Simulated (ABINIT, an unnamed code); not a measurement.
# CaO2 (I4/mmm): G0W0 with ABINIT, start to end, part 3 of 3

Aim: the G0W0 gap of CaO2 (I4/mmm) on PBEsol, step by step.

ABINIT 10.8.3; PBEsol and many-body steps on it, plane waves. Known limits of the many-body steps: not at the basis limit; coarse k mesh.

So far. Step 4 (Empty states on the mesh, 4×4×4 mesh, 77 bands): On this mesh the gap is 2.935 eV. The earlier step found 2.769 eV, so this mesh misses an edge. Step 5 (Screening, 4×4×4 mesh, 69 bands, screening to 176.9 eV): Local fields lower ε∞ by 8 %. On a Γ-centred mesh this coarse the value itself is usually too large, while a short band sum pulls it down.

## (6) Self-energy, 4×4×4 mesh, 69 bands, screening to 176.9 eV

The self-energy is evaluated for the states that the input lists, and the levels follow from it, in one-shot runs by the linearised quasiparticle equation.

This step: G0W0 on PBEsol, plane waves, norm-conserving pseudopotentials.

The input, run.abi:

```
acell 3*1.0 Angstrom
rprim 
  -1.640122151100 1.640122151100 3.357568460000
  1.640122151100 -1.640122151100 3.357568460000
  1.640122151100 1.640122151100 -3.357568460000
ntypat 2
znucl 20 8
natom 3
typat 1 2 2
xred 
  0.500000000000 0.500000000000 0.000000000000
  0.887950980000 0.887950980000 0.000000000000
  0.112049020000 0.112049020000 0.000000000000
pp_dirpath "pseudos"
pseudos "Ca.upf, O.upf"
ecut 36
ngkpt 4 4 4
nshiftk 1
shiftk 0 0 0
kptopt 1
chksymbreak 0
istwfk *1
occopt 1
irdwfk 1
optdriver 4
nband 69
gwcalctyp 0
ecutsigx 36
symsigma 1
nkptgw 3
kptgw 
  0.5000000000 0.5000000000 0.5000000000
  -0.2500000000 -0.2500000000 0.2500000000
  0.0000000000 0.0000000000 0.0000000000
bdgw 
  10 13
  10 13
  10 13
ecuteps 6.5
irdscr 1
ppmodel 1
indata_prefix "in"
outdata_prefix "out"
tmpdata_prefix "tmp"
```

Command:

```console
$ OMP_NUM_THREADS=1 mpirun -n 4 abinit run.abi > log
```

Numbers of over 12 decimals in the logs are rounded to 6 here.

Log:

```text
.Version 10.8.3 of ABINIT. v10.8.2 released Aug 2026.

 Symmetries : space group I4/m m m (#139); Bravais tI (body-center tetrag.)
[... echo of the input left out ...]
== DATASET  1 ==================================================================
-   mpi_nproc: 4, omp_nthreads: 1 (-1 if OMP is not activated)

--- !DatasetInfo
iteration_state: {dtset: 1, }
dimensions: {natom: 3, nkpt: 13, mband: 69, nsppol: 1, nspinor: 1, nspden: 1, mpw: 2540, }
cutoff_energies: {ecut:  36.0, pawecutdg:  -1.0, }
electrons: {nelect:   2.20000000E+01, charge:   0.00000000E+00, occopt:   1.00000000E+00, tsmear:   1.00000000E-02, }

 SIGMA: Calculation of the GW corrections

 Based on a program developped by R.W. Godby, V. Olevano, G. Onida, and L. Reining.
 Incorporated in ABINIT by V. Olevano, G.-M. Rignanese, and M. Torrent.
.Using double precision arithmetic ; gwpc =  8

[... cell and pseudopotentials left out ...]
--------------------------------------------------------------------------------

 ==== K-mesh for the wavefunctions ====
 Number of points in the irreducible wedge :    13
[... list of points left out ...]
 Together with 16 symmetry operations and time-reversal symmetry
 yields    64 points in the full Brillouin Zone.

 ==== Q-mesh for screening function ====
 Number of points in the irreducible wedge :    13
[... list of points left out ...]
 Together with 16 symmetry operations and time-reversal symmetry
 yields    64 points in the full Brillouin Zone.

 vcoul_init : cutoff-mode = AUXILIARY_FUNCTION
 q-points for optical limit:   1
     1)      0.000010    0.000020    0.000030
 setmesh: FFT mesh size selected  =   120x  120x  120
          total number of points  =      1728000

 Number of electrons calculated from density =   22.0000; Expected =   22.0000
 average of density, n =  0.090238
 r_s =    1.3831
 omega_plasma =   28.9768 [eV]

 === KS Band Gaps ===
  >>>> For spin  1
   Minimum direct gap =   2.9358 [eV], located at k-point      :   0.5000  0.5000  0.5000
   Fundamental gap    =   2.9348 [eV], Top of valence bands at :   0.5000  0.5000  0.5000
                                       Bottom of conduction at :  -0.2500 -0.2500  0.2500
 SIGMA fundamental parameters:
 PLASMON POLE MODEL  1
 number of plane-waves for SigmaX                 2525
 number of plane-waves for SigmaC and W            195
 number of plane-waves for wavefunctions          2525
 number of bands                                    69
 number of independent spin polarizations            1
 number of spinorial components                      1
 number of k-points in IBZ                          13
 number of q-points in IBZ                          13
 number of symmetry operations                      16
 number of k-points in BZ                           64
 number of q-points in BZ                           64
 number of frequencies for dSigma/dE                 9
 frequency step for dSigma/dE [eV]                0.25
 number of omega for Sigma on real axis              0
 max omega for Sigma on real axis  [eV]           0.00
 zcut for avoiding poles [eV]                     0.10

 EPSILON^-1 parameters (SCR file):
 dimension of the eps^-1 matrix on file            195
 dimension of the eps^-1 matrix used               195
 number of plane-waves for wavefunctions          2525
 number of bands                                    69
 number of q-points in IBZ                          13
 number of frequencies                               2
 number of real frequencies                          1
 number of imag frequencies                          1

 matrix elements of self-energy operator (all in [eV])

 Perturbative Calculation

--- !SelfEnergy_ee
iteration_state: {dtset: 1, }
kpoint     : [   0.500,    0.500,    0.500, ]
spin       : 1
KS_gap     :    2.936
QP_gap     :    5.721
Delta_QP_KS:    2.785
data: !SigmaeeData |
     Band     E0 <VxcDFT>   SigX SigC(E0)      Z dSigC/dE  Sig(E)    E-E0       E
       10   5.158 -20.226 -25.887   4.658   0.794  -0.260 -21.022  -0.796   4.361
       11   5.158 -20.226 -25.887   4.658   0.794  -0.260 -21.022  -0.796   4.361
       12   8.094 -17.996 -11.681  -3.842   0.804  -0.244 -16.007   1.989  10.082
       13   8.174 -12.356  -6.121  -3.985   0.859  -0.165 -10.424   1.931  10.106

--- !SelfEnergy_ee
iteration_state: {dtset: 1, }
kpoint     : [  -0.250,   -0.250,    0.250, ]
spin       : 1
KS_gap     :    3.467
QP_gap     :    6.389
Delta_QP_KS:    2.922
data: !SigmaeeData |
     Band     E0 <VxcDFT>   SigX SigC(E0)      Z dSigC/dE  Sig(E)    E-E0       E
       10   4.626 -19.468 -25.190   4.612   0.795  -0.259 -20.349  -0.882   3.744
       11   4.626 -19.468 -25.190   4.612   0.795  -0.259 -20.349  -0.882   3.744
       12   8.093 -17.545 -11.211  -3.813   0.810  -0.235 -15.504   2.041  10.133
       13   8.460 -12.669  -6.260  -4.047   0.857  -0.167 -10.644   2.025  10.485

--- !SelfEnergy_ee
iteration_state: {dtset: 1, }
kpoint     : [   0.000,    0.000,    0.000, ]
spin       : 1
KS_gap     :    4.770
QP_gap     :    7.906
Delta_QP_KS:    3.137
data: !SigmaeeData |
     Band     E0 <VxcDFT>   SigX SigC(E0)      Z dSigC/dE  Sig(E)    E-E0       E
       10   4.019 -18.590 -24.397   4.565   0.795  -0.258 -19.577  -0.987   3.032
       11   4.019 -18.590 -24.397   4.565   0.795  -0.258 -19.577  -0.987   3.032
       12   8.788 -13.094  -6.455  -4.126   0.855  -0.169 -10.945   2.150  10.938
       13   9.572 -20.399 -12.835  -4.396   0.784  -0.275 -17.913   2.486  12.058

== END DATASET(S) ==============================================================
================================================================================

 -outvars: echo values of variables after computation  --------
           etotal      0.0000000000E+00
            nband          69
             nkpt          13
          spgroup         139
 [... the other variables as echoed above ...]

 Calculation completed.
```

Numbers from this step:

* G0W0 gap on the points computed: 5.721 eV
* starting gap on the mesh: 2.935 eV
* k of the valence top: 0.5, 0.5, 0.5
* k of the conduction bottom: 0.5, 0.5, 0.5
* Z at the valence top: 0.794
* Z at the conduction bottom: 0.804
* least direct G0W0 gap on the computed points: 5.721 eV

The gap on the mesh goes from 2.93 eV to 5.72 eV, a correction of +2.79 eV. The start differs from the 2.77 eV found before because the two sample other k points.

Limits: finite bands, cutoff and mesh; coarse k mesh. v1 is the top filled band, c1 the lowest empty one. The levels before and after the correction (eV, zero at the valence-band top of each column):

```csv
,conduction bottom,valence top
Kohn-Sham,2.93,0.00
G0W0,5.72,0.00
```

```csv
,level,energy (eV)
Kohn-Sham,(0.5 0.5 0.5) v2-v1,0.000
Kohn-Sham,(0.5 0.5 0.5) c1,2.936
Kohn-Sham,(0.5 0.5 0.5) c2,3.017
G0W0,(0.5 0.5 0.5) v2-v1,0.000
G0W0,(0.5 0.5 0.5) c1,5.721
G0W0,(0.5 0.5 0.5) c2,5.745
```

## (8) What came out

```
PBEsol gap                           : 2.76 eV, indirect
G0W0 gap on the mesh                 : 5.72 eV
G0W0 gap over the zone (rigid shift) : 5.54 eV
GW settings                          : 4×4×4 mesh, 69 bands, screening to 176.9 eV, Godby-Needs plasmon pole
known limits                         : not at the basis limit; coarse k mesh
```

What this shows: G0W0 moves the gap on the mesh from 2.93 eV to 5.72 eV (+2.79 eV), with Z of 0.79 and 0.80 at the edges. The mesh misses the band edges by 0.18 eV in all; a rigid shift gives 5.54 eV for the zone. Local fields lower the RPA ε∞ on this mesh from 3.64 to 3.34; a Γ-centred mesh this coarse tends to raise both, most where the direct gap is narrow, while a short band sum lowers them. Only 3 of the mesh's irreducible points were corrected, so a valley elsewhere could overtake. The dearest step here is «screening». Bands and cutoff are finite, so the gap is not at the basis limit. The miss can reach some tenths of an eV and take either sign; the mesh is an error of its own. In the G0W0 run levels were corrected at 3 k points alone, so a gap called «on the mesh» is the least over those, and an edge elsewhere would be missed. A denser mesh or path gives a starting gap of 2.76 eV: the GW mesh misses a band edge, so its gaps are not the fundamental one. The 4×4×4 mesh is coarse for this cell, which bears on the long-range parts of exchange and screening.

[Paths, hosts, dates, memory and timing lines, banners, echoed tables and standing remarks are left out of the program output.]

[Logs are printed without paths, hosts, clocks, repeated set-up lines and the standing remarks that a program may print on its own settings, such as how far it seeks lower states.]

[Runs of the session that timed out or met a known fault of the program may be left out.]

[Hosts, paths, dates, database ids (printed as entryN), source tags and the programs' standing remarks are cut or masked in the printed files.]

[G0W0 gaps are taken among the corrected bands and points alone; a level outside them can change the order at an edge.]

[Where the unnamed code stands beside ABINIT at settings called matched, ABINIT's density can come from a denser mesh and the files from another edition; pairs whose starting gaps differed by over 0.03 eV were left out, so agreement reads better than it is.]
